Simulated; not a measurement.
# Layer energy and surface energy of Cu(100) from the total energies of unrelaxed slabs

The surface energy of copper enters the shape of small particles and the stability of thin films. It is a small difference between large total energies, so a slight mismatch between the slab and bulk calculations can spoil it. This note takes both the bulk-like layer energy and the surface energy from slabs of 4, 8 and 10 layers, predicts a slab of 13, and asks what a separately computed bulk energy would change.

## Why the energy is linear in thickness

Divide the total energy of a slab with one atom per layer into layer energies $\varepsilon_i$. The first approximation is that $\varepsilon_i$ depends only on the distance to the nearer face and equals the bulk value $\varepsilon$ below a depth of $d$ layers. For $N\ge 2d$, with two equal faces,

$$E(N)=\sum_{i=1}^{N}\varepsilon_i=(N-2d)\,\varepsilon+2\sum_{j=1}^{d}\varepsilon_j
=N\varepsilon+2\sum_{j=1}^{d}(\varepsilon_j-\varepsilon).$$

The last sum does not depend on $N$. It is the excess energy of one face, $A\gamma$, where $A$ is the area of the surface cell. Hence

$$E(N)=2A\gamma+N\varepsilon .$$

The second approximation is that numerical errors are the same for every added layer, so that $\varepsilon$ is the bulk energy in the slabs' own numerical setting.

To keep the digits, a round multiple is subtracted:

$$y_N=E(N)-N\varepsilon_0=2A\gamma+Ns,\qquad s=\varepsilon-\varepsilon_0 .$$

Write $b=2A\gamma$ and minimize $Q=\sum_i(y_i-b-sN_i)^2$. The condition $\partial Q/\partial b=0$ gives $b=\bar y-s\bar N$. With this $b$, the condition $\partial Q/\partial s=0$ becomes

$$\sum_i (N_i-\bar N)\left[(y_i-\bar y)-s(N_i-\bar N)\right]=0,$$

so that

$$s=\frac{\sum_i(N_i-\bar N)(y_i-\bar y)}{S_{NN}},\qquad S_{NN}=\sum_i(N_i-\bar N)^2 .$$

If an outside bulk energy $\varepsilon'$ is used instead, the linear law gives

$$\frac{E(N)-N\varepsilon'}{2A}=\gamma+\frac{N(\varepsilon-\varepsilon')}{2A}.$$

The error grows with thickness, so thicker slabs make this estimate worse.

## The copper slabs

The slabs are unrelaxed cuts at the measured lattice constant. The starting structure of one or more of the runs came from the Crystallography Open Database.

| quantity | symbol | value | unit | origin |
| --- | --- | --- | --- | --- |
| total energy of the slab of 4 layers, one atom a layer | $E_{4}$ | −26499.4690 | eV | computed [1] |
| total energy of the slab of 8 layers, one atom a layer | $E_{8}$ | −53000.1727 | eV | computed [1] |
| total energy of the slab of 10 layers, one atom a layer | $E_{10}$ | −66250.5178 | eV | computed [1] |
| area of the surface cell | $A$ | 6.516 | Å² | from the cell, at the measured lattice constant |
| round value near the energy a layer, taken off to keep the numbers small | $\varepsilon_0$ | −6625.17 | eV | chosen origin |
| energy an atom of bulk Cu, separate run at its relaxed volume | $\varepsilon'$ | −6625.1746 | eV | computed [2] |

[1] Computed: unnamed code, plane-wave DFT, PBE, built-in PAW.

[2] Computed: unnamed code, plane-wave PAW DFT, PBE; relaxation of a reference phase for chemical potentials.

Constants: 16.0218 J/m² per eV/Å².

The reduced energies are

$$y_4=-26499.4690-4(-6625.17)=1.2110\ \text{eV},$$

$$y_8=-53000.1727-8(-6625.17)=1.1873\ \text{eV},$$

$$y_{10}=-66250.5178-10(-6625.17)=1.1822\ \text{eV}.$$

The means are

$$\bar N=\frac{4+8+10}{3}=7.3333,\qquad
\bar y=\frac{1.2110+1.1873+1.1822}{3}=1.1935\ \text{eV}.$$

The sum of squares is

$$S_{NN}=(4-7.3333)^2+(8-7.3333)^2+(10-7.3333)^2=18.667 .$$

In the numerator of the slope, the first two products add to $-0.06247$ eV and the third is $-0.03013$ eV:

$$s=\frac{-0.06247-0.03013}{18.667}=-0.00496\ \text{eV}.$$

The energy of a bulk-like layer is therefore

$$\varepsilon=-6625.17-0.00496=-6625.1750\ \text{eV}.$$

The intercept and the surface energy follow, with $1\ \text{eV/Å}^2=16.0218\ \text{J/m}^2$:

$$2A\gamma=1.1935-7.3333(-0.00496)=1.230\ \text{eV},$$

$$\gamma=\frac{1.230}{2\times6.516}\times16.0218=1.51\ \text{J/m}^2 .$$

For 13 layers the line predicts

$$y_{13}=1.230+13(-0.00496)=1.166\ \text{eV},$$

that is, $E(13)=13\varepsilon_0+1.166$ eV.

## With the separate bulk energy

The fitted slope and the separate bulk run differ by

$$\varepsilon-\varepsilon'=-6625.1750+6625.1746=-0.00040\ \text{eV}=-0.40\ \text{meV}.$$

The ten-layer slab alone then gives

$$\gamma'=\frac{-66250.5178-10(-6625.1746)}{2\times6.516}\times16.0218
=\frac{1.228}{2\times6.516}\times16.0218=1.51\ \text{J/m}^2,$$

and the drift for each added layer is

$$\frac{d\gamma'}{dN}=\frac{-0.00040}{2\times6.516}\times16.0218=-4.9\times10^{-4}\ \text{J/m}^2 .$$

| step | symbol | value | unit |
| --- | --- | --- | --- |
| energy of 4 layers less 4 ε₀ | $y_{4}$ | 1.2110 | eV |
| energy of 8 layers less 8 ε₀ | $y_{8}$ | 1.1873 | eV |
| energy of 10 layers less 10 ε₀ | $y_{10}$ | 1.1822 | eV |
| mean number of layers | $\bar N$ | 7.3333 | – |
| mean of y | $\bar y$ | 1.1935 | eV |
| sum of squared deviations of N | $S_{NN}$ | 18.667 | – |
| slope of y against N | $s$ | −0.00496 | eV |
| energy of a bulk-like layer | $\varepsilon$ | −6625.1750 | eV |
| intercept: energy of the two faces | $2A\gamma$ | 1.230 | eV |
| surface energy | $\gamma$ | 1.51 | J/m² |
| predicted energy of 13 layers less 13 ε₀ | $y_{13}$ | 1.166 | eV |
| slope less separate bulk energy | $\varepsilon - \varepsilon'$ | −0.40 | meV |
| estimate from the slab of 10 layers with the separate bulk energy | $\gamma'$ | 1.51 | J/m² |
| drift of that estimate an added layer | $d\gamma'/dN$ | −4.9×10⁻⁴ | J/m² |

| quantity | estimate | reference | unit | estimate less reference |
| --- | --- | --- | --- | --- |
| energy of the 13-layer slab less 13 ε₀ | 1.166 | 1.172 (a) | eV | −0.0060 |
| surface energy | 1.51 | 1.50 (b) | J/m² | +0.010 (+0.7 %) |

(a) Full calculation, as in [1].

(b) Full calculation at the same level: line through the slabs of 10 and 13 layers.

## What the other slabs show

Both references are computed at the same PBE level as the slabs, so they test the linear law and the numerical noise, not the functional. The predicted energy of the 13-layer slab is 6 meV too low. The remaining members of the series show why.

Slab energies: the other members of the series, which the estimate doesn't use (computed: unnamed code, plane-wave DFT, PBE, built-in PAW):

| layers | E − Nε₀ (eV) |
| --- | --- |
| 1 | 1.188 |
| 2 | 1.211 |
| 3 | 1.207 |
| 5 | 1.195 |
| 6 | 1.192 |

From 5 to 13 layers the reduced energy falls by 0.023 eV, or about 3 meV per layer, while the fitted line falls by about 5 meV. The four-layer slab lies about 13 meV above the trend of the thicker ones and tilts the fit. Its weight in the prediction is

$$\frac{\partial y_{13}}{\partial y_4}=\frac13+\frac{(13-\bar N)(4-\bar N)}{S_{NN}}\approx-0.7,$$

so its excess lowers the prediction by about 9 meV. This more than covers the miss; offsets of a meV or so in the other slabs make up the balance. Whether this slab is high because its faces still interact, or because of quantum-size oscillations and the fixed k mesh, is not settled by these energies. The single layer, which has no interior, departs from the line most.

The two surface energies agree. The reference line shares the ten-layer slab with the fit, and its intercept is $(13y_{10}-10y_{13})/3$. An error of 1 meV in either energy therefore moves it by about 4 meV, or 0.005 J/m², so an error of a few meV would by itself account for the difference. The sign of the difference fits the high four-layer slab, which steepens the fitted line and raises its intercept.

The same tilt matters for the separate bulk energy. On the reduced scale $\varepsilon'$ lies about 4.6 meV below $\varepsilon_0$, whereas the thicker slabs put $\varepsilon$ only about 3 meV below it. The true layer energy is thus probably 1 to 2 meV above $\varepsilon'$, and the drift is upward, roughly 0.002 J/m² per layer, opposite in sign to the fitted value. Strain can contribute with this sign, because the bulk run was relaxed and the slabs were held at the measured lattice constant. The different k meshes and smearing widths can also contribute. At ten layers the resulting error is only about one per cent, but it keeps growing with thickness.

## Use of the surface energy

The equilibrium shape of a copper particle depends on the ratios of the surface energies of its faces. These differ by roughly a tenth between the dense faces, so an error of one or two per cent is tolerable, provided every face is treated alike. Relaxation, omitted here, lowers the value by about that much on a dense face and by more on open ones, so it should be included before faces are compared.

For the absolute work of creating new surface, as in the break-up of a thin film, the error of $\gamma$ passes directly into the result. PBE typically gives surface energies of noble metals too low by about a fifth or more. The value found here then serves for an estimate of that quality, and better slab fits would not improve it.

Wall times in the study that this comes from, which may hold more runs than are used here (PBE, Cu, cutoff 420 eV):

| run | atoms | k-mesh | hardware | wall time |
| --- | --- | --- | --- | --- |
| SCF | 1 | 16×16×1 | 2 threads of Arm Neoverse N1, shared host | 12 s |
| SCF | 2 | 16×16×1 | 2 threads of Arm Neoverse N1, shared host | 21 s |
| SCF | 3 | 16×16×1 | 2 threads of Arm Neoverse N1, shared host | 36 s |
| SCF | 4 | 16×16×1 | 2 threads of Arm Neoverse N1, shared host | 55 s |
| SCF | 5 | 16×16×1 | 2 threads of Arm Neoverse N1, shared host | 78 s |
| SCF | 6 | 16×16×1 | 2 threads of Arm Neoverse N1, shared host | 1.8 min |
| SCF | 8 | 16×16×1 | 2 threads of Arm Neoverse N1, shared host | 2.7 min |
| SCF | 10 | 16×16×1 | 2 threads of Arm Neoverse N1, shared host | 4.2 min |
| SCF | 13 | 16×16×1 | 2 threads of Arm Neoverse N1, shared host | 7 min |
| cell relaxation | 1 | 18×18×18 | 4 threads of Arm Neoverse V2, overloaded host | 12 s |
